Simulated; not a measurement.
# MgF2 (P4_2/mnm): relaxation for a chemical potential

Aim: the relaxed structure and energy per atom of MgF2 (P4_2/mnm), a reference for formation energies.

Calculated with an electronic-structure code; plane-wave PAW DFT, r2SCAN; relaxation of a reference phase for chemical potentials; PAW set soft_1.

## Step 1: Starting point

It takes space group P4_2/mnm (No. 136, tetragonal). Conventional cell: a = 4.615 Å, b = 4.615 Å, c = 3.048 Å, α = 90.00°, β = 90.00°, γ = 90.00°. Mg has 6 F at 1.98 to 1.99 Å nearest. Nearest to F lie 3 Mg at 1.98 to 1.99 Å. Farther neighbours and most contacts between anions are not listed.

## Step 2: Reference phase

Lattice and positions are set free, within the symmetry that the program keeps.

File r2scan/input.yaml:

```yaml
crystal:
  lattice:
    - [4.6151966, 0.0, 0.0]
    - [0.0, 4.6151966, 0.0]
    - [0.0, 0.0, 3.0477835]
  atoms:
    - { symbol: Mg, position: [0.5, 0.5, 0.5] }
    - { symbol: Mg, position: [0.0, 0.0, 0.0] }
    - { symbol: F, position: [0.69707986, 0.69707986, 0.0] }
    - { symbol: F, position: [0.80292014, 0.19707986, 0.5] }
    - { symbol: F, position: [0.30292014, 0.30292014, 0.0] }
    - { symbol: F, position: [0.19707986, 0.80292014, 0.5] }
basis:
  ecutwfc: 500
  xc_grid: 2
hamiltonian:
  xc: r2scan
  pseudopotentials: { kind: paw, paw: { folder: soft_1 } }
kpoints:
  mp_grid: { grid: [6, 6, 9] }
scf:
  occupations: { method: fermi_dirac, width: 0.01 }
  max_iter: 150
output:
  forces: true
  stress: true
relax:
  f_tol: 0.01
  max_steps: 60
  cell: {}
checkpoint:
  write: "../r2scan.run"
  compress: false
  write_wavefunctions: false
  write_every: 100000
```

Command:

```bash
dft run input.yaml --threads 4 --pin off --max-ram 6594MiB --backend cpu --events-out ev --progress --plain --runs-dir out
```

Numbers of over 12 decimals in the logs are rounded to 6 here.

Output:

```text
[... repeated set-up lines and file paths are left out, and long positions are rounded to six places ...]
Engine: dft, aarch64-unknown-linux-gnu
Pseudopotentials: kind: paw
Pseudopotential: Mg, paw, valence charge 10, recommended cutoff 500 eV (meta_gga), soft_1/Mg.paw
Pseudopotential: F, paw, valence charge 7, recommended cutoff 500 eV (meta_gga), soft_1/F.paw
Functional definition: r2SCAN
  parameter k0 = 0.174
  parameter k1 = 0.065
  parameter a1 = 4.9479
  exchange = r2scan_x(k0 = k0, k1 = k1, a1 = a1)
  correlation = r2scan_c
Crystal: 6 atoms, lattice volume = 64.918 Å³
Basis set: ecut = 500 eV, 1679 PW (Γ), exchange–correlation on 72×72×48 points (8 copies of the dense FFT grid, shifted against one another)
Bands: 30, of which v1, the nominal top of the filled ones, is band 24 counted from 1 (23 counted from 0)
Symmetry: 16 space group operations
Space group: P42/mnm (ITA 136), of the structure as read, at distance tolerance 4.0e-5 Å
k-points: 50 of 324
Non-local potential: Mg, projectors of the file, l = 0: 3, l = 1: 2, l = 2: 1
Non-local potential: F, projectors of the file, l = 0: 2, l = 1: 2, l = 2: 1
PAW form: soft (Blöchl's): semilocal exchange-correlation on the pseudo side does not see the compensation charge
PAW frozen core: Mg, regenerated for the run's functional (the file was generated under x = pbe(κ = 0.804, μ = 0.219515), c = pbe(β = 0.066725))
PAW frozen core: F, regenerated for the run's functional (the file was generated under x = pbe(κ = 0.804, μ = 0.219515), c = pbe(β = 0.066725))
PAW one-centre angular grid: Mg, 302 points (default); XC on 224 Gauss nodes
PAW one-centre angular grid: F, 302 points (default); XC on 160 Gauss nodes
Initial density: superposition of atomic densities (chi_scale 0.1, normalization cell, long waves kept (reshape's long-wave potential 0.01 eV rms))
Initial wavefunctions: pseudopotential atomic-orbital guess
Functional: x = r2scan, c = r2scan; τ floored in thin density (d = 2e-4 eV/Å³)
SCF iter   1: F=—  HF=-7104.516346 eV  |F-HF|=—  |Δ(HF+E_count)|=         —  Δρ=1.10e-1  dr2=5.00e0  dr2_τ=5.96e-2  ethr=3.10e-3  ⟨swp⟩=6.1  Hψ=6606  notcnv=0
preconditioner: auto → Resta (q_TF=auto, 2.594 Å⁻¹)  ε∞=2.6  [insulator: Δε(μ)=6.858 eV  Ē_g=20.388 eV  σ=0.010 eV  W_gap=1.00  n_scr=18 (ndim 8)  ℏωp=26.1 eV  f_vac=0.000  D(μ)=0.00/eV (n_scr^D=0)  ε∞_Penn≈2.6]
SCF iter   2: F=—  HF=-7103.099347 eV  |F-HF|=—  |Δ(HF+E_count)|=    1.42e0  Δρ=4.87e-2  dr2=1.29e0  dr2_τ=4.14e-2  ethr=3.10e-3  ⟨swp⟩=3.1  Hψ=3495  notcnv=0  defer=96
SCF iter   3: F=—  HF=-7103.200931 eV  |F-HF|=—  |Δ(HF+E_count)|=   1.02e-1  Δρ=1.53e-2  dr2=1.30e-1  dr2_τ=9.89e-3  ethr=2.68e-3  ⟨swp⟩=3.2  Hψ=2884  notcnv=0  defer=44
automatic band count: iteration 3 solves 29 bands in place of 30: the levels show a gap, and the empty bands left out lie too high to hold charge; the band table lists the bands solved (type scf.n_extra_bands for more)
SCF iter   4: F=—  HF=-7103.220776 eV  |F-HF|=—  |Δ(HF+E_count)|=   1.98e-2  Δρ=4.20e-3  dr2=1.14e-2  dr2_τ=5.10e-4  ethr=2.71e-4  ⟨swp⟩=3.0  Hψ=2375  notcnv=0  defer=45
SCF iter   5: F=—  HF=-7103.220656 eV  |F-HF|=—  |Δ(HF+E_count)|=   1.20e-4  Δρ=1.05e-3  dr2=4.64e-4  dr2_τ=2.81e-5  ethr=2.39e-5  ⟨swp⟩=2.5  Hψ=2560  notcnv=0  defer=48
SCF iter   6: F=—  HF=-7103.221020 eV  |F-HF|=—  |Δ(HF+E_count)|=   3.64e-4  Δρ=1.05e-4  dr2=4.42e-6  dr2_τ=3.26e-7  ethr=9.67e-7  ⟨swp⟩=2.8  Hψ=2740  notcnv=0  defer=48
SCF iter   7: F=—  HF=-7103.221026 eV  |F-HF|=—  |Δ(HF+E_count)|=   5.50e-6  Δρ=1.96e-5  dr2=1.72e-7  dr2_τ=1.19e-8  ethr=9.21e-9  ⟨swp⟩=2.8  Hψ=2879  notcnv=0  defer=48
SCF iter   8: F=-7103.221026 eV  HF=-7103.221026 eV  |F-HF|=1.17e-9  |Δ(HF+E_count)|=   1.21e-7  Δρ=3.32e-6  dr2=4.88e-9  dr2_τ=3.06e-10  ethr=2.08e-10  ⟨swp⟩=4.0  Hψ=4853  notcnv=0
SCF 1 converged in 8 iterations: F = -7103.221026 eV  dr2 = 4.88e-9
  greatest PAW one-centre occupation: 1.000 electrons in one spin orbital (limit 2), on the Mg atom at site 1 (counted from 0), in its partial waves of l = 0
relax step   1: F+E_penalty+E_count = -7103.22102593 eV  Δ(F+E_penalty+E_count) = +0.000e0 eV  max|allowed force component| = 7.215e-4 eV/Å  Δτ_max = 0.0000 Å  P = +0.540 GPa  Ω = 64.918 Å³  (8 SCF iters, dr2 threshold 1.00e-7 eV, accepted)
[... the SCF cycles and remarks between the steps are left out from here to the last step ...]
relax step   2: F+E_penalty+E_count = -7103.22126324 eV  Δ(F+E_penalty+E_count) = -2.373e-4 eV  max|allowed force component| = 3.444e-3 eV/Å  Δτ_max = 0.0004 Å  P = +0.340 GPa  Ω = 65.041 Å³  energy of the carried Pulay correction = -1.341e-4 eV  (3 SCF iters, dr2 threshold 6.00e-7 eV, accepted)
relax step   3: F+E_penalty+E_count = -7103.22127786 eV  Δ(F+E_penalty+E_count) = -1.461e-5 eV  max|allowed force component| = 2.027e-3 eV/Å  Δτ_max = 0.0005 Å  P = +0.009 GPa  Ω = 65.252 Å³  energy of the carried Pulay correction = -3.649e-4 eV  (4 SCF iters, dr2 threshold 3.36e-7 eV, accepted)
Initial wavefunctions: pseudopotential atomic-orbital guess (no wavefunctions were taken with the density)
iter 1 solved again at ethr=3.98e-8 eV; its pass at ethr=3.10e-3 eV (dr2=1.91e-5 eV) is discarded
SCF iter   1: F=—  HF=-7103.221638 eV  |F-HF|=—  |Δ(HF+E_count)|=         —  Δρ=4.95e-5  dr2=2.09e-7  dr2_τ=1.70e-7  ethr=3.98e-8  ⟨swp⟩=3.7  Hψ=11508  notcnv=0
SCF iter   2: F=—  HF=-7103.221642 eV  |F-HF|=—  |Δ(HF+E_count)|=   4.02e-6  Δρ=2.20e-5  dr2=3.14e-8  dr2_τ=1.49e-7  ethr=4.35e-10  ⟨swp⟩=2.0  Hψ=2436  notcnv=0
SCF iter   3: F=—  HF=-7103.221642 eV  |F-HF|=—  |Δ(HF+E_count)|=   8.08e-8  Δρ=8.61e-6  dr2=6.57e-9  dr2_τ=2.16e-8  ethr=6.55e-11  ⟨swp⟩=2.2  Hψ=1959  notcnv=0
SCF iter   4: F=—  HF=-7103.221642 eV  |F-HF|=—  |Δ(HF+E_count)|=   1.34e-8  Δρ=7.59e-7  dr2=1.95e-10  dr2_τ=1.65e-10  ethr=1.37e-11  ⟨swp⟩=2.0  Hψ=2197  notcnv=0
SCF iter   5: F=-7103.221642 eV  HF=-7103.221642 eV  |F-HF|=9.09e-13  |Δ(HF+E_count)|=  1.00e-10  Δρ=4.78e-8  dr2=9.23e-13  dr2_τ=3.97e-13  ethr=1.00e-12  ⟨swp⟩=4.4  Hψ=5356  notcnv=0
SCF 4 converged in 5 iterations: F = -7103.221642 eV  dr2 = 9.23e-13
relax step   4: F+E_penalty+E_count = -7103.22164248 eV  Δ(F+E_penalty+E_count) = -3.646e-4 eV  max|allowed force component| = 2.036e-3 eV/Å  Δτ_max = 0.0000 Å  P = +0.004 GPa  Ω = 65.252 Å³  stress off target by 4.85e-3 GPa  SCF on the basis re-selected at this cell (its energy is not comparable with the rows above)  (5 SCF iters)
basis re-selected at this cell: Δ(F+E_penalty+E_count) = -3.646e-4 eV, ΔP = -0.006 GPa vs the last step (what re-selecting the basis moved, of the pressure what is left beyond the Pulay correction that the steps carried, after the strain that the cell walked [...]
SCF converged after 5 iterations
Free energy (F): -7103.221642 eV
Harris-Foulkes:  -7103.221642 eV  (|F-HF|=9.09e-13)
Internal energy: -7103.221642 eV  (E = F + TS)
E sigma→0 (E₀):  -7103.221642 eV
Fermi energy:    5.767698 eV
--- Per-component energies (eV) ---
  E_band       = -878.919528
  E_kinetic    = 945.143851
  E_local      = -5522.831510  (includes V_loc(G=0)·N_el)
  E_nonlocal   = 737.354607
  E_hartree    = 1937.568832
  E_xc         = -359.268999
  E_vxc        = -526.421767  (∫ρ·V_xc dr)
  E_paw        = -1441.094701  (= ΣΔE_a)
  E_vpaw       = -425.581020  (= ΣTr[D̂ρ^β])
  E_aug_tail   = 0.001432  (compensation charges beyond the density's cutoff)
  E_vtau       = 38.277151  (kinetic-family band-sum trace: ∫τ·v_τ [+ j·A + Jᵃ·Aᵃ] dr)
  E_ewald      = -3399.917171
  E_core_change = -0.177983  (= ΣΔE_core)
  E_smearing   = -0.000000  (= −TS)
  E_closure    = -0.000000  (closes the sum)
  Σ components = -7103.221642   (vs F -7103.221642, Δ=0.00e0)
--- Forces (eV/Å), atoms counted from 1 ---
  atom   1  Mg     0.00000000    -0.00000000     0.00000000
  atom   2  Mg    -0.00000000    -0.00000000     0.00000000
  atom   3  F     -0.00203607    -0.00203607     0.00000000
  atom   4  F      0.00203607    -0.00203607     0.00000000
  atom   5  F      0.00203607     0.00203607     0.00000000
  atom   6  F     -0.00203607     0.00203607     0.00000000
  max |Σ_I F_I| component: 8.67e-19 eV/Å
--- Stress (GPa, compression-positive) ---
        0.004855       0.000000       0.000000
        0.000000       0.004855       0.000000
        0.000000       0.000000       0.000813
  P = ⅓ Tr σ = 0.0035 GPa (0.035 kbar)
--- Relaxed structure (3 steps of the walk, 3 accepted, 1 SCFs on fresh bases) ---
  F+E_penalty+E_count = -7103.22164248 eV   max|allowed force component| = 2.036e-3 eV/Å   (the final SCF, on the basis selected at the relaxed cell)
  cell:  # Å, volume = 65.2520 Å³
    - [4.625979, 0, 0.0]
    - [0, 4.625979, 0.0]
    - [0.0, 0.0, 3.049204]
  atoms:
    - { symbol: Mg, position: [0.5, 0.5, 0.5] }
    - { symbol: Mg, position: [0, 0, 0.0] }
    - { symbol: F, position: [0.697075, 0.697075, 0.0] }
    - { symbol: F, position: [0.802925, 0.197075, 0.5] }
    - { symbol: F, position: [0.302925, 0.302925, 0.0] }
    - { symbol: F, position: [0.197075, 0.802925, 0.5] }
```

Elapsed: 8 s, on 4 threads of Arm Neoverse V2, shared host; peak memory 0.43 GiB; 30 s of CPU time.

Step by step:

```tsv
step	energy less that of the first step (eV)	largest force component (eV/Å)	pressure (GPa)	volume (Å³)
1	0.0000	0.0007	0.54	64.92
2	-0.0002	0.0034	0.34	65.04
3	-0.0003	0.0020	0.01	65.25
4*	-0.0006	0.0020	0.00	65.25
```

Relaxation steps marked * repeat the geometry before them on a plane-wave basis chosen anew for their cell, so energy and pressure can jump there.

Forces are held to the 16 operations that the run works with; a distortion that breaks them can't arise in this run.

```tsv
conventional cell, symmetrised	before	after	change
a (Å)	4.615	4.626	+0.2 %
b (Å)	4.615	4.626	+0.2 %
c (Å)	3.048	3.049	+0.0 %
volume (Å³/atom)	10.82	10.88	+0.5 %
```

Final coordinates:

```
Mg F
1.0
     4.62598    0.00000    0.00000
     0.00000    4.62598    0.00000
     0.00000    0.00000    3.04920
Mg F
2 4
Direct
  0.50000 0.50000 0.50000
  0.00000 0.00000 0.00000
  0.69707 0.69707 0.00000
  0.80293 0.19707 0.50000
  0.30293 0.30293 0.00000
  0.19707 0.80293 0.50000
```

This step gave:

* energy per atom on the program's zero: -1183.8703 eV

## Step 3: Outcome

```yaml
formation_energy_from_mg_hcp_and_f_f2_molecule: -3.826 eV/atom
volume_per_atom_start_and_end: 10.82 and 10.88 Å³
cell_vectors_at_the_end_lengths: 4.626, 4.626, 3.049 Å
```

**Reading.** The cell grew by 0.5 % in volume. The energy per atom is on the program's own zero and has a meaning only in differences between runs alike.

[Logs are printed without paths, hosts, clocks, repeated set-up lines and the standing remarks that a program may print on its own settings, such as how far it seeks lower states.]

[Elemental Th, Pa, Ac and Ra were run at their measured lattice, without relaxation.]

[Hosts, paths, dates, database ids (printed as entryN), source tags and the programs' standing remarks are cut or masked in the printed files.]
